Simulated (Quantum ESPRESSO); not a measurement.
# Magnetic state of LaCr2Si2C from several starts

Wanted: the moments of LaCr2Si2C and the energy of each order that was tried.

Calculated with Quantum ESPRESSO 7.5; PBE; plane waves with GBRV 1.5 PBE potentials, no spin-orbit coupling.

Report form: the programs' logs are mostly left out.

**1. Starting point**

It takes space group P4/mmm (No. 123, tetragonal). Conventional cell: a = 4.063 Å, b = 4.063 Å, c = 5.430 Å, α = 90.00°, β = 90.00°, γ = 90.00°. La has 2 C at 2.71 Å and 8 Si at 3.12 Å nearest. Cr has 2 C at 2.03 Å and 4 Si at 2.52 Å nearest. Nearest to Si lie 2 Si at 2.44 to 2.99 Å and 4 Cr at 2.52 Å and 4 La at 3.12 Å. C has 4 Cr at 2.03 Å and 2 La at 2.71 Å nearest. Farther neighbours are not listed.

The cell comes from Materials Project 2023-11-01, a database of computed structures, and need not be the stable phase.

**2. Run 1, typed as ferro ++**

The signs are those of the starting moments on the seeded atoms, the atoms that are given a moment.

The input, pw.in:

```
&CONTROL
  calculation = 'scf'
  prefix = 'pwscf'
  outdir = './tmp'
  pseudo_dir = './pseudo'
  disk_io = 'nowf'
/
&SYSTEM
  ibrav = 0
  celldm(1) = 8
  nat = 6
  ntyp = 4
  ecutwfc = 40
  ecutrho = 280
  nbnd = 38
  occupations = 'smearing'
  smearing = 'fd'
  degauss = 0.00367493
  nspin = 2
  starting_magnetization(1) = 0
  starting_magnetization(2) = 0.1786
  starting_magnetization(3) = 0
  starting_magnetization(4) = 0
/
&ELECTRONS
  conv_thr = 1.2d-08
  electron_maxstep = 150
  mixing_beta = 0.3
/
ATOMIC_SPECIES
La    138.9055 la_pbe_v1.uspp.F.UPF
Cr     51.9961 cr_pbe_v1.5.uspp.F.UPF
Si     28.0850 si_pbe_v1.uspp.F.UPF
C      12.0110 c_pbe_v1.2.uspp.F.UPF
CELL_PARAMETERS alat
   0.9597446555443    0.0000000000000    0.0000000000000
   0.0000000000000    0.9597446555443    0.0000000000000
   0.0000000000000    0.0000000000000    1.2826516070897
ATOMIC_POSITIONS crystal
La      0.0000000000    0.0000000000    0.0000000000
Cr      0.0000000000    0.5000000000    0.5000000000
Cr      0.5000000000    0.0000000000    0.5000000000
Si      0.5000000000    0.5000000000    0.7753029900
Si      0.5000000000    0.5000000000    0.2246970100
C       0.0000000000    0.0000000000    0.5000000000
K_POINTS automatic
8 8 8 0 0 0
```

Started as:

```bash
> OMP_NUM_THREADS=1 mpirun -n 4 pw.x -nk 4 -in pw.in > pw.out
```

It took 93 s on 4 MPI ranks of Intel Xeon Platinum 8488C (Sapphire Rapids), shared host; peak memory 0.86 GiB.

Spin moment in the atom's sphere by atom:

```csv
atom,spin moment in the atom's sphere (μB)
La1,-0.017
Cr2,0.913
Cr3,0.913
Si4,-0.042
Si5,-0.042
C6,-0.139
```

Read from the output:

| Quantity | Value |
| --- | --- |
| smearing term TS | 0.03765 eV |
| magnetization | 1.898 μB |
| absolute magnetization | 2.587 μB |
| final state | ferromagnetic |

Spin density in the ac plane at fractional y = 0.000, with atoms of La and Cr and C within 0.2 Å of it.

Ten even steps from '0' (-0.1 e/Å³) to '9' (1.4 e/Å³), each cell a mean:
```
00000000000000
00000000000000
00000000000000
00000000000000
00000111100000
00001111111000
00011222211000
00001477521000
00001389410000
00001499611000
00011244311000
00001111111000
00001111110000
00000000000000
00000000000000
00000000000000
00000000000000
00000000000000
```
Columns run along a (4.1 Å), rows up along c (5.4 Å). Atoms in or near the plane, at fractional coordinates: La at (0.00, 0.00), Cr at (0.50, 0.50), C at (0.00, 0.50).

Valence density in the ac plane at fractional y = 0.000, with atoms of La and Cr and C within 0.2 Å of it. It is the smooth field of the valence electrons, not physical close to the nuclei.

Ten steps, logarithmic in the rise over the least value, from '0' (-1 e/Å³) to '9' (13 e/Å³), each cell a mean:
```
35654444445664
66554444444566
65544444444455
44444444444444
44444444444444
44444444444444
55444567654455
65555799865556
56556998965566
66555899965556
55545688754455
54444455544444
44444444444444
44444444444444
55444444444455
66544444444566
56654444445565
05654444445652
```
Columns run along a (4.1 Å), rows up along c (5.4 Å). Atoms in or near the plane, at fractional coordinates: La at (0.00, 0.00), Cr at (0.50, 0.50), C at (0.00, 0.50).

**3. Start 2: antiferro +−**

Changes to pw.in since step 2:

```diff
@@ -11,6 +11,6 @@
   nat = 6
-  ntyp = 4
+  ntyp = 5
   ecutwfc = 40
   ecutrho = 280
-  nbnd = 38
+  nbnd = 36
   occupations = 'smearing'
@@ -21,4 +21,5 @@
   starting_magnetization(2) = 0.1786
-  starting_magnetization(3) = 0
+  starting_magnetization(3) = -0.1786
   starting_magnetization(4) = 0
+  starting_magnetization(5) = 0
 /
@@ -31,3 +32,4 @@
 La    138.9055 la_pbe_v1.uspp.F.UPF
-Cr     51.9961 cr_pbe_v1.5.uspp.F.UPF
+Cr1    51.9961 cr_pbe_v1.5.uspp.F.UPF
+Cr2    51.9961 cr_pbe_v1.5.uspp.F.UPF
 Si     28.0850 si_pbe_v1.uspp.F.UPF
@@ -40,4 +42,4 @@
 La      0.0000000000    0.0000000000    0.0000000000
-Cr      0.0000000000    0.5000000000    0.5000000000
-Cr      0.5000000000    0.0000000000    0.5000000000
+Cr1     0.0000000000    0.5000000000    0.5000000000
+Cr2     0.5000000000    0.0000000000    0.5000000000
 Si      0.5000000000    0.5000000000    0.7753029900
```

It took 4 min on 4 MPI ranks; peak memory 1.3 GiB; 16 min of CPU time.

Spin moment in the atom's sphere by atom:

```csv
atom,spin moment in the atom's sphere (μB)
La1,0.0000
Cr2,0.0007
Cr3,-0.0005
Si4,0.0000
Si5,0.0000
C6,0.0000
```

Read from the output:

```
smearing term TS       : 0.04125 eV
magnetization          : 0 μB
absolute magnetization : 0 μB
final state            : non-magnetic
```

Valence density in the ac plane at fractional y = 0.000, with atoms of La and Cr and C within 0.2 Å of it. It is the smooth field of the valence electrons, not physical close to the nuclei.

Ten steps, logarithmic in the rise over the least value, from '0' (-1 e/Å³) to '9' (13 e/Å³), each cell a mean:
```
35654444445664
66554444444566
65544444444455
44444444444444
44444444444444
44444444444444
55444567654455
65555799865556
56556998965565
66555899965556
55545688754455
44444455544444
44444444444444
44444444444444
55444444444455
66544444444566
56654444445565
05654444445652
```
Columns run along a (4.1 Å), rows up along c (5.4 Å). Atoms in or near the plane, at fractional coordinates: La at (0.00, 0.00), Cr at (0.50, 0.50), C at (0.00, 0.50).

**4. Run 3 (antiferro q=(0,1/2,0) +−+−)**

This order needs a doubled cell of 12 atoms. The wavevector q is in fractions of the reciprocal vectors of the crystal's primitive cell, as the cells of these inputs are built from it; moments change sign between cells as cos(2π q·R).

The input, pw.in:

```
&CONTROL
  calculation = 'scf'
  prefix = 'pwscf'
  outdir = './tmp'
  pseudo_dir = './pseudo'
  disk_io = 'nowf'
/
&SYSTEM
  ibrav = 0
  celldm(1) = 8
  nat = 12
  ntyp = 5
  ecutwfc = 40
  ecutrho = 280
  nbnd = 67
  occupations = 'smearing'
  smearing = 'fd'
  degauss = 0.00367493
  nspin = 2
  starting_magnetization(1) = 0
  starting_magnetization(2) = 0.1786
  starting_magnetization(3) = -0.1786
  starting_magnetization(4) = 0
  starting_magnetization(5) = 0
/
&ELECTRONS
  conv_thr = 2.4d-08
  electron_maxstep = 150
  mixing_beta = 0.3
/
ATOMIC_SPECIES
La    138.9055 la_pbe_v1.uspp.F.UPF
Cr1    51.9961 cr_pbe_v1.5.uspp.F.UPF
Cr2    51.9961 cr_pbe_v1.5.uspp.F.UPF
Si     28.0850 si_pbe_v1.uspp.F.UPF
C      12.0110 c_pbe_v1.2.uspp.F.UPF
CELL_PARAMETERS alat
   0.9597446555443    0.0000000000000    0.0000000000000
   0.0000000000000    1.9194893110886    0.0000000000000
   0.0000000000000    0.0000000000000    1.2826516070897
ATOMIC_POSITIONS crystal
La      0.0000000000    0.0000000000    0.0000000000
La      0.0000000000    0.5000000000    0.0000000000
Cr1     0.0000000000    0.2500000000    0.5000000000
Cr2     0.0000000000    0.7500000000    0.5000000000
Cr1     0.5000000000    0.0000000000    0.5000000000
Cr2     0.5000000000    0.5000000000    0.5000000000
Si      0.5000000000    0.2500000000    0.7753029900
Si      0.5000000000    0.7500000000    0.7753029900
Si      0.5000000000    0.2500000000    0.2246970100
Si      0.5000000000    0.7500000000    0.2246970100
C       0.0000000000    0.0000000000    0.5000000000
C       0.0000000000    0.5000000000    0.5000000000
K_POINTS automatic
8 4 8 0 0 0
```

Elapsed: 13 min, on 4 MPI ranks; peak memory 2.2 GiB.

Spin moment in the atom's sphere by atom:

```csv
atom,spin moment in the atom's sphere (μB)
La1,-0.005
La2,0.005
Cr3,0.256
Cr4,-0.259
Cr5,0.660
Cr6,-0.663
Si7,-0.005
Si8,0.005
Si9,-0.005
Si10,0.005
C11,-0.045
C12,0.046
```

Numbers from this step:

* smearing term TS: 0.07351 eV
* magnetization: -0.006 μB
* absolute magnetization: 2.583 μB
* final state: antiferromagnetic

**5. Start 4: antiferro q=(0,1/2,1/2) +−+−**

This order needs a doubled cell of 12 atoms.

The input, pw.in:

```
&CONTROL
  calculation = 'scf'
  prefix = 'pwscf'
  outdir = './tmp'
  pseudo_dir = './pseudo'
  disk_io = 'nowf'
/
&SYSTEM
  ibrav = 0
  celldm(1) = 8
  nat = 12
  ntyp = 5
  ecutwfc = 40
  ecutrho = 280
  nbnd = 67
  occupations = 'smearing'
  smearing = 'fd'
  degauss = 0.00367493
  nspin = 2
  starting_magnetization(1) = 0
  starting_magnetization(2) = 0.1786
  starting_magnetization(3) = -0.1786
  starting_magnetization(4) = 0
  starting_magnetization(5) = 0
/
&ELECTRONS
  conv_thr = 2.4d-08
  electron_maxstep = 150
  mixing_beta = 0.3
/
ATOMIC_SPECIES
La    138.9055 la_pbe_v1.uspp.F.UPF
Cr1    51.9961 cr_pbe_v1.5.uspp.F.UPF
Cr2    51.9961 cr_pbe_v1.5.uspp.F.UPF
Si     28.0850 si_pbe_v1.uspp.F.UPF
C      12.0110 c_pbe_v1.2.uspp.F.UPF
CELL_PARAMETERS alat
   0.9597446555443    0.0000000000000    0.0000000000000
   0.0000000000000    1.9194893110886    0.0000000000000
   0.0000000000000    0.9597446555443    1.2826516070897
ATOMIC_POSITIONS crystal
La      0.0000000000    0.0000000000    0.0000000000
La      0.0000000000    0.5000000000    0.0000000000
Cr1     0.0000000000    0.0000000000    0.5000000000
Cr2     0.0000000000    0.5000000000    0.5000000000
Cr1     0.5000000000    0.7500000000    0.5000000000
Cr2     0.5000000000    0.2500000000    0.5000000000
Si      0.5000000000    0.8623485050    0.7753029900
Si      0.5000000000    0.3623485050    0.7753029900
Si      0.5000000000    0.1376514950    0.2246970100
Si      0.5000000000    0.6376514950    0.2246970100
C       0.0000000000    0.7500000000    0.5000000000
C       0.0000000000    0.2500000000    0.5000000000
K_POINTS automatic
8 4 8 0 0 0
```

It took 16 min on 4 MPI ranks; peak memory 2.1 GiB.

Residual by cycle:

cycle, log10 residual and a bar from the least value:
```
        1        2.0 ##############################
        5        0.5 ########################
        8       -1.1 #################
       12       -2.0 ##############
       16       -2.8 ###########
       20       -3.2 #########
       23       -3.6 #######
       27       -3.9 ######
       31       -4.0 ######
       35       -4.0 ######
       38       -5.1 ##
       42       -5.5
```

The run was cut off at its time limit.

After 42 cycles the residual stands at 3.3e-6.

**6. Run 5 (antiferro q=(0,0,1/2) +−+−)**

This order needs a doubled cell of 12 atoms.

The input, pw.in:

```
&CONTROL
  calculation = 'scf'
  prefix = 'pwscf'
  outdir = './tmp'
  pseudo_dir = './pseudo'
  disk_io = 'nowf'
/
&SYSTEM
  ibrav = 0
  celldm(1) = 8
  nat = 12
  ntyp = 5
  ecutwfc = 40
  ecutrho = 280
  nbnd = 67
  occupations = 'smearing'
  smearing = 'fd'
  degauss = 0.00367493
  nspin = 2
  starting_magnetization(1) = 0
  starting_magnetization(2) = 0.1786
  starting_magnetization(3) = -0.1786
  starting_magnetization(4) = 0
  starting_magnetization(5) = 0
/
&ELECTRONS
  conv_thr = 2.4d-08
  electron_maxstep = 150
  mixing_beta = 0.3
/
ATOMIC_SPECIES
La    138.9055 la_pbe_v1.uspp.F.UPF
Cr1    51.9961 cr_pbe_v1.5.uspp.F.UPF
Cr2    51.9961 cr_pbe_v1.5.uspp.F.UPF
Si     28.0850 si_pbe_v1.uspp.F.UPF
C      12.0110 c_pbe_v1.2.uspp.F.UPF
CELL_PARAMETERS alat
   0.9597446555443    0.0000000000000    0.0000000000000
   0.0000000000000    0.9597446555443    0.0000000000000
   0.0000000000000    0.0000000000000    2.5653032141795
ATOMIC_POSITIONS crystal
La      0.0000000000    0.0000000000    0.0000000000
La      0.0000000000    0.0000000000    0.5000000000
Cr1     0.0000000000    0.5000000000    0.2500000000
Cr2     0.0000000000    0.5000000000    0.7500000000
Cr1     0.5000000000    0.0000000000    0.2500000000
Cr2     0.5000000000    0.0000000000    0.7500000000
Si      0.5000000000    0.5000000000    0.3876514950
Si      0.5000000000    0.5000000000    0.8876514950
Si      0.5000000000    0.5000000000    0.1123485050
Si      0.5000000000    0.5000000000    0.6123485050
C       0.0000000000    0.0000000000    0.2500000000
C       0.0000000000    0.0000000000    0.7500000000
K_POINTS automatic
8 8 4 0 0 0
```

The job ended after 5.1 min (4 MPI ranks; peak memory 1.9 GiB).

This step gave:

* smearing term TS: 0.07830 eV
* magnetization: 0 μB
* absolute magnetization: 5.7 μB
* final state: antiferromagnetic
* largest moment: 1.011 μB

**7. Run 6 (antiferro q=(1/2,1/2,0) +−+−)**

This order needs a doubled cell of 12 atoms.

The input, pw.in:

```
&CONTROL
  calculation = 'scf'
  prefix = 'pwscf'
  outdir = './tmp'
  pseudo_dir = './pseudo'
  disk_io = 'nowf'
/
&SYSTEM
  ibrav = 0
  celldm(1) = 8
  nat = 12
  ntyp = 5
  ecutwfc = 40
  ecutrho = 280
  nbnd = 67
  occupations = 'smearing'
  smearing = 'fd'
  degauss = 0.00367493
  nspin = 2
  starting_magnetization(1) = 0
  starting_magnetization(2) = 0.1786
  starting_magnetization(3) = -0.1786
  starting_magnetization(4) = 0
  starting_magnetization(5) = 0
/
&ELECTRONS
  conv_thr = 2.4d-08
  electron_maxstep = 150
  mixing_beta = 0.3
/
ATOMIC_SPECIES
La    138.9055 la_pbe_v1.uspp.F.UPF
Cr1    51.9961 cr_pbe_v1.5.uspp.F.UPF
Cr2    51.9961 cr_pbe_v1.5.uspp.F.UPF
Si     28.0850 si_pbe_v1.uspp.F.UPF
C      12.0110 c_pbe_v1.2.uspp.F.UPF
CELL_PARAMETERS alat
   1.9194893110886    0.0000000000000    0.0000000000000
   0.9597446555443    0.9597446555443    0.0000000000000
   0.0000000000000    0.0000000000000    1.2826516070897
ATOMIC_POSITIONS crystal
La      0.0000000000    0.0000000000    0.0000000000
La      0.5000000000    0.0000000000    0.0000000000
Cr1     0.7500000000    0.5000000000    0.5000000000
Cr2     0.2500000000    0.5000000000    0.5000000000
Cr1     0.2500000000    0.0000000000    0.5000000000
Cr2     0.7500000000    0.0000000000    0.5000000000
Si      0.0000000000    0.5000000000    0.7753029900
Si      0.5000000000    0.5000000000    0.7753029900
Si      0.0000000000    0.5000000000    0.2246970100
Si      0.5000000000    0.5000000000    0.2246970100
C       0.0000000000    0.0000000000    0.5000000000
C       0.5000000000    0.0000000000    0.5000000000
K_POINTS automatic
4 8 8 0 0 0
```

It took 9.5 min on 4 MPI ranks; peak memory 2.1 GiB.

Read from the output:

* smearing term TS: 0.08095 eV
* magnetization: -0.007 μB
* absolute magnetization: 2.994 μB
* final state: antiferromagnetic
* largest moment: 0.5653 μB

**8. Run 7, typed as no spin polarisation**

The input, pw.in:

```
&CONTROL
  calculation = 'scf'
  prefix = 'pwscf'
  outdir = './tmp'
  pseudo_dir = './pseudo'
  disk_io = 'nowf'
/
&SYSTEM
  ibrav = 0
  celldm(1) = 8
  nat = 6
  ntyp = 4
  ecutwfc = 40
  ecutrho = 280
  nbnd = 36
  occupations = 'smearing'
  smearing = 'fd'
  degauss = 0.00367493
/
&ELECTRONS
  conv_thr = 1.2d-08
  electron_maxstep = 150
  mixing_beta = 0.3
/
ATOMIC_SPECIES
La    138.9055 la_pbe_v1.uspp.F.UPF
Cr     51.9961 cr_pbe_v1.5.uspp.F.UPF
Si     28.0850 si_pbe_v1.uspp.F.UPF
C      12.0110 c_pbe_v1.2.uspp.F.UPF
CELL_PARAMETERS alat
   0.9597446555443    0.0000000000000    0.0000000000000
   0.0000000000000    0.9597446555443    0.0000000000000
   0.0000000000000    0.0000000000000    1.2826516070897
ATOMIC_POSITIONS crystal
La      0.0000000000    0.0000000000    0.0000000000
Cr      0.0000000000    0.5000000000    0.5000000000
Cr      0.5000000000    0.0000000000    0.5000000000
Si      0.5000000000    0.5000000000    0.7753029900
Si      0.5000000000    0.5000000000    0.2246970100
C       0.0000000000    0.0000000000    0.5000000000
K_POINTS automatic
8 8 8 0 0 0
```

The job ended after 37 s (4 MPI ranks; peak memory 0.89 GiB).

Numbers from this step:

```
smearing term TS : 0.04125 eV
final state      : non-magnetic (no spin polarisation)
```

**9. Energies of the orders**

An order is kept where moments of 0.15 μB or more survive with the typed signs; meshes match where a doubled cell samples the same k points as the first cell.

Orders:

```csv
start,final state,typed order kept,energy over the lowest (meV a seeded atom),largest site moment (μB),net moment (μB a cell of the first run),mesh matched,CPU time (s)
ferro ++,ferromagnetic,yes,5.175,0.9126,1.898,yes,371.9
antiferro +-,non-magnetic,no,30.03,6.99e-4,0,yes,959.5
"antiferro q=(0,1/2,0) +-+-",antiferromagnetic,yes,27.59,0.6631,0.002764,yes,3027
"antiferro q=(0,0,1/2) +-+-",antiferromagnetic,yes,0,1.011,0,yes,1233
"antiferro q=(1/2,1/2,0) +-+-",antiferromagnetic,yes,22.53,0.5653,0.003675,yes,2289
no spin polarisation,non-magnetic,-,29.99,0,0,yes,146.8
```

**10. What came out**

```yaml
lowest_state_found: antiferromagnetic (from antiferro q=(0,0,1/2) +-+-)
largest_site_moment: 1.01 μB
next_state_with_moments: ferromagnetic, 5.18 meV a seeded atom higher
state_without_moments: 30.0 meV a seeded atom higher
```

In words: At this level spin polarisation gains little. 1 start lost its moments. Only these 6 starts were compared; other wavevectors, canted and longer-period orders were not. 1 further start did not converge.

[Logs and program files are shortened in this print: banners, set-up blocks, solver, clock and traceback lines can be left out without a mark of their own.]

[Logs are printed without paths, hosts, clocks, repeated set-up lines and the standing remarks that a program may print on its own settings, such as how far it seeks lower states.]

[Hosts, paths, dates, database ids (printed as entryN), source tags and the programs' standing remarks are cut or masked in the printed files.]

[Where a cell is said to come from a database of computed structures, the database is the Materials Project.]
